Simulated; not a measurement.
**AlN: second-harmonic generation and kin**

Aim: the second-order susceptibility of AlN, which has no centre of inversion.

Program: an electronic-structure code. Level of theory: DFT, PBE, plane-wave PAW, default files, scalar-relativistic, independent-particle optical response without local fields. Results are calculated unless marked as measured.

## (1) Starting point

The structure is cubic, space group F-43m (No. 216). Conventional cell: a = 4.368 Å, b = 4.368 Å, c = 4.368 Å, α = 90.00°, β = 90.00°, γ = 90.00°. Nearest to Al lie 4 N at 1.89 Å. Nearest to N lie 4 Al at 1.89 Å. Farther neighbours and most contacts between anions are not listed.

## (2) Ground state and bands

First the ground state: is it a metal or has it a gap?

This step: DFT, PBE, plane-wave PAW, default files, scalar-relativistic, ground state.

The input, input.yaml:

```yaml
crystal:
  lattice:
    - [0.0, 2.1839935596, 2.1839935596]
    - [2.1839935596, 0.0, 2.1839935596]
    - [2.1839935596, 2.1839935596, 0.0]
  atoms:
    - { symbol: Al, position: [0.0, 0.0, 0.0] }
    - { symbol: "N", position: [0.25, 0.25, 0.25] }
kpoints:
  mp_grid: { grid: [9, 9, 9] }
  band_path:
    path:
      - [[0.0, 0.0, 0.0], [0.5, 0.0, 0.5], [0.5, 0.25, 0.75], [0.375, 0.375, 0.75], [0.0, 0.0, 0.0], [0.5, 0.5, 0.5], [0.625, 0.25, 0.625], [0.5, 0.25, 0.75], [0.5, 0.5, 0.5], [0.375, 0.375, 0.75]]
      - [[0.625, 0.25, 0.625], [0.5, 0.0, 0.5]]
    npoints: 6
scf:
  occupations: { method: fermi_dirac, width: 0.05 }
  n_extra_bands: 6
hamiltonian:
  xc: pbe
  pseudopotentials: { kind: paw }
output:
  forces: true
  stress: true
  populations: true
  write_bands: true
  write_density: true
  write_potential: true
  elf: true
  volumetric_format: npy
```

Run with:

```
$ dft run input.yaml --threads 4 --pin off --max-ram 8192MiB --backend cpu --events-out ev --progress --plain --runs-dir out
```

Numbers of over 12 decimals in the logs are rounded to 6 here.

Log:

```text
[...]
Crystal: 2 atoms, lattice volume = 20.835 Å³
Basis set: ecut = 420 eV, 411 PW (Γ), exchange–correlation on 48×48×48 points (8 copies of the dense FFT grid, shifted against one another)
Bands: 10, of which v1, the nominal top of the filled ones, is band 4 counted from 1 (3 counted from 0)
[...]
Space group: F-43m (ITA 216), of the structure as read, at distance tolerance 2.8e-5 Å
k-points: 35 of 729 (time reversal used)
[...]
preconditioner: auto → none  [insulator: Δε(μ)=3.511 eV  Ē_g=17.826 eV  σ=0.050 eV  W_gap=1.00  n_scr=0 (ndim 8)  ℏωp=23.0 eV  f_vac=0.000  D(μ)=0.00/eV (n_scr^D=0)  ε∞_Penn≈2.7]
[...]
SCF 1 converged in 6 iterations: F = -924.203532 eV  dr2 = 4.90e-12
[...]
SCF converged after 6 iterations
Free energy (F): -924.203532 eV
[...]
Fermi energy:    8.749918 eV
[...]
```

It took 0.39 s on 4 threads of Intel Xeon 6975P-C (Granite Rapids), shared host; peak memory 0.34 GiB; 1.1 s of CPU time.

Numbers from this step:

| Quantity | Value |
| --- | --- |
| free energy | -924.2035 eV |
| Fermi energy | 8.750 eV |
| gap by band count | 3.510 eV |
| electrons | 8 |
| symmetry operations | 24 |
| pressure | 4.864 GPa |
| gap on the k-mesh | 3.510 eV |
| volume | 20.83 Å³ |
| gap on the path | 3.326 eV |
| least direct gap on the path | 4.186 eV |

There is a gap, 3.33 eV on the path. The cell is left with a pressure of 4.9 GPa, as it stands unrelaxed at this level.

## (3) Spectrum

With the density converged, the vertical transitions are summed over the zone.

This step: DFT, PBE, plane-wave PAW, default files, scalar-relativistic, independent-particle optical response without local fields.

input.yaml, the sections that differ from step 2:

```yaml
kpoints:
  mp_grid: { grid: [9, 9, 9] }
scf:
  occupations: { method: fixed }
output:
  optics:
    e_range: [0, 20]
    de: 0.05
    sigma: 0.1
    nscf_kmesh: { grid: [10, 10, 10] }
    bands: { spectra_wanted_up_to: 20 }
# crystal, hamiltonian: as in step 2
```

Log:

```text
[...]
Crystal: 2 atoms, lattice volume = 20.835 Å³
Basis set: ecut = 420 eV, 411 PW (Γ)
Bands: 8, of which v1, the nominal top of the filled ones, is band 4 counted from 1 (3 counted from 0)
Symmetry: 24 space group operations
[...]
k-points: 35 of 729 (time reversal used)
[...]
SCF iter   1: F=—  HF=-924.203341 eV  |F-HF|=—  |Δ(HF+E_count)|=         —  Δρ=7.10e-4  dr2=3.17e-5  ethr=1.77e-3  ⟨swp⟩=4.7  Hψ=1850  notcnv=0  defer=14
[...]
SCF iter   6: F=-924.203489 eV  HF=-924.203489 eV  |F-HF|=5.00e-12  |Δ(HF+E_count)|=   2.09e-9  Δρ=2.27e-7  dr2=4.40e-12  ethr=1.00e-12  ⟨swp⟩=1.5  Hψ=1018  notcnv=0
SCF 1 converged in 6 iterations: F = -924.203489 eV  dr2 = 4.40e-12
[...]
NSCF: frozen V_eff on 47 k-points
[...]
output.optics: what the bands over the 16 summed would add to eps1, eps2 and the energy-loss function is held between a lower and an upper bound (8 Lanczos steps). eps1, eps2 and their loss function (loss_summed_bands) are given on every row as the summed bands alone make them. Along an axis, on a row where the two bounds hold the loss function to about 1 % of the greater of itself and 0.5 % of |1/eps|, its cell (loss_completed) is given, with the completed eps1 and eps2 that it is formed of (a cell that is left empty reads nan in the table and null in the record). The two bounds hold it so along every axis on all 401 rows up to 20.000 eV. [rest of the remark cut]
SCF converged after 6 iterations
Free energy (F): -924.203489 eV
[...]
Internal energy: -924.203489 eV  (E = F + TS)
E sigma→0 (E₀):  -924.203489 eV
Fermi energy:    6.970758 eV
[...]
--- Band table (eV; the first three rows and the last of 35) ---
[...]
```

Wall time 1.4 s (4 threads); peak memory 0.52 GiB.

Read-outs, printed or worked out from the files:

```
electronic dielectric constant ε∞, mean over x, y and z (by symmetry where fewer were run) : 4.727
absorption onset, first axis (α over 10⁴ cm⁻¹, or the direct gap if that lies higher)      : 4.186 eV
main peak of Im epsilon, first axis                                                        : 8.000 eV
least direct gap on the mesh                                                               : 4.186 eV
bands summed                                                                               : 16
spectra valid up to                                                                        : 30.92 eV
program's estimate of the k-sum error in Im epsilon                                        : 0.09 %
electrons in the f-sum                                                                     : 6.265
```

The Im ε, any direction has structure finer than the step of the table below, so its rows give means over 0.5 eV, whole bins alone (the curve runs from 0 to 20 eV). Peaks (eV: height): 8.00: 8.89, 9.85: 5.22, 11.25: 7.26, 12.75: 6.47.

Table of Im ε, any direction by photon energy; means over each step:

| photon energy (eV) | Im ε, any direction |
| --- | --- |
| 3.5 | 0 |
| 4.0 | 0.0365 |
| 4.5 | 0.579 |
| 5.0 | 1.19 |
| 5.5 | 2.90 |
| 6.0 | 4.13 |
| 6.5 | 5.43 |
| 7.0 | 7.36 |
| 7.5 | 7.65 |
| 8.0 | 8.19 |
| 8.5 | 4.34 |
| 9.0 | 2.87 |
| 9.5 | 4.65 |
| 10.0 | 4.70 |
| 10.5 | 4.33 |
| 11.0 | 5.86 |
| 11.5 | 5.90 |
| 12.0 | 5.70 |
| 12.5 | 5.97 |
| 13.0 | 5.19 |
| 13.5 | 3.35 |
| 14.0 | 2.96 |
| 14.5 | 2.76 |
| 15.0 | 1.88 |
| 15.5 | 1.33 |
| 16.0 | 1.12 |
| 16.5 | 0.982 |
| 17.0 | 0.820 |
| 17.5 | 0.714 |
| 18.0 | 0.567 |
| 18.5 | 0.418 |
| 19.0 | 0.376 |
| 19.5 | 0.373 |

## (4) Second-order susceptibility

The static χ(2) follows from first-order wave functions by the 2n+1 theorem, local fields included.

This step: DFT, PBE, plane-wave PAW, default files, scalar-relativistic, static second-order response by perturbation theory.

input.yaml, the sections that differ from step 3:

```yaml
dielectric:
  raman: true
# crystal, kpoints, scf, hamiltonian: as in step 3
# output: removed
```

Log:

```text
[...]
Crystal: 2 atoms, lattice volume = 20.835 Å³
Basis set: ecut = 420 eV, 411 PW (Γ), exchange–correlation on 48×48×48 points (8 copies of the dense FFT grid, shifted against one another)
Bands: 8, of which v1, the nominal top of the filled ones, is band 4 counted from 1 (3 counted from 0)
[...]
k-points: 125 of 729 (irreducible under 4 space group operations, time reversal used)
[...]
SCF 1 converged in 6 iterations: F = -924.203532 eV  dr2 = 4.05e-12
[...]
DFPT response loops at Γ: preconditioner auto → none (the input reference at scf.mixing.eps_inf says where Resta's filter doesn't serve); β = 0.50; Broyden in place of MSR1
[...]
Bands: 5, of which v1, the nominal top of the filled ones, is band 4 counted from 1 (3 counted from 0)
k-points: 110
[...]
SCF 1 converged in 5 iterations: F = -924.206237 eV  dr2 = 2.19e-12
[...]
SCF converged after 6 iterations
Free energy (F): -924.203532 eV
[...]
Fermi energy:    6.970704 eV
[...]
ε∞ (high-frequency dielectric tensor):
[...]
solved inside a basis spanned on kpoints, on 10×10×10 k-points transformed towards the longest dipole: ε∞ is read to err by 1.2e-2, Z* by 9.0e-3 e (field_mesh: kpoints solves on kpoints); Z* is corrected for what the basis lacks
[...]
```

Run time: 9.9 s. Hardware: 4 threads; peak memory 0.66 GiB; 36 s of CPU time.

Numbers from this step:

```
largest chi(2) component at low energy : 0.3992 pm/V
```

Static second-order susceptibility; symmetry ties some of these components together. Chi2, by row:

```csv
component,χ(2) (pm/V),d (pm/V)
xyz,-0.4,-0.2
```

## (5) Outcome

- gap on the path: 3.33 eV
- least direct gap on the path: 4.19 eV
- electronic dielectric constant ε∞, mean over x, y and z (by symmetry where fewer were run) (independent particles): 4.73
- absorption onset, first axis (α over 10⁴ cm⁻¹, or the direct gap if that lies higher): 4.19 eV
- main peak of Im epsilon, first axis: 8.00 eV
- largest chi(2) component at low energy (second-order susceptibility): 0.399 pm/V

In words: The largest component at low energy is 0.399 pm/V. In the base spectrum excitons and phonon-assisted transitions are missing, and so are local fields; PBE gaps are as a rule too small, which pulls the onset down and ε∞ up. In the base run ε includes the program's bounded estimate of what the bands above those summed add.

[Logs are printed without paths, hosts, clocks, repeated set-up lines and the standing remarks that a program may print on its own settings, such as how far it seeks lower states.]

[Hosts, paths, dates, database ids (printed as entryN), source tags and the programs' standing remarks are cut or masked in the printed files.]
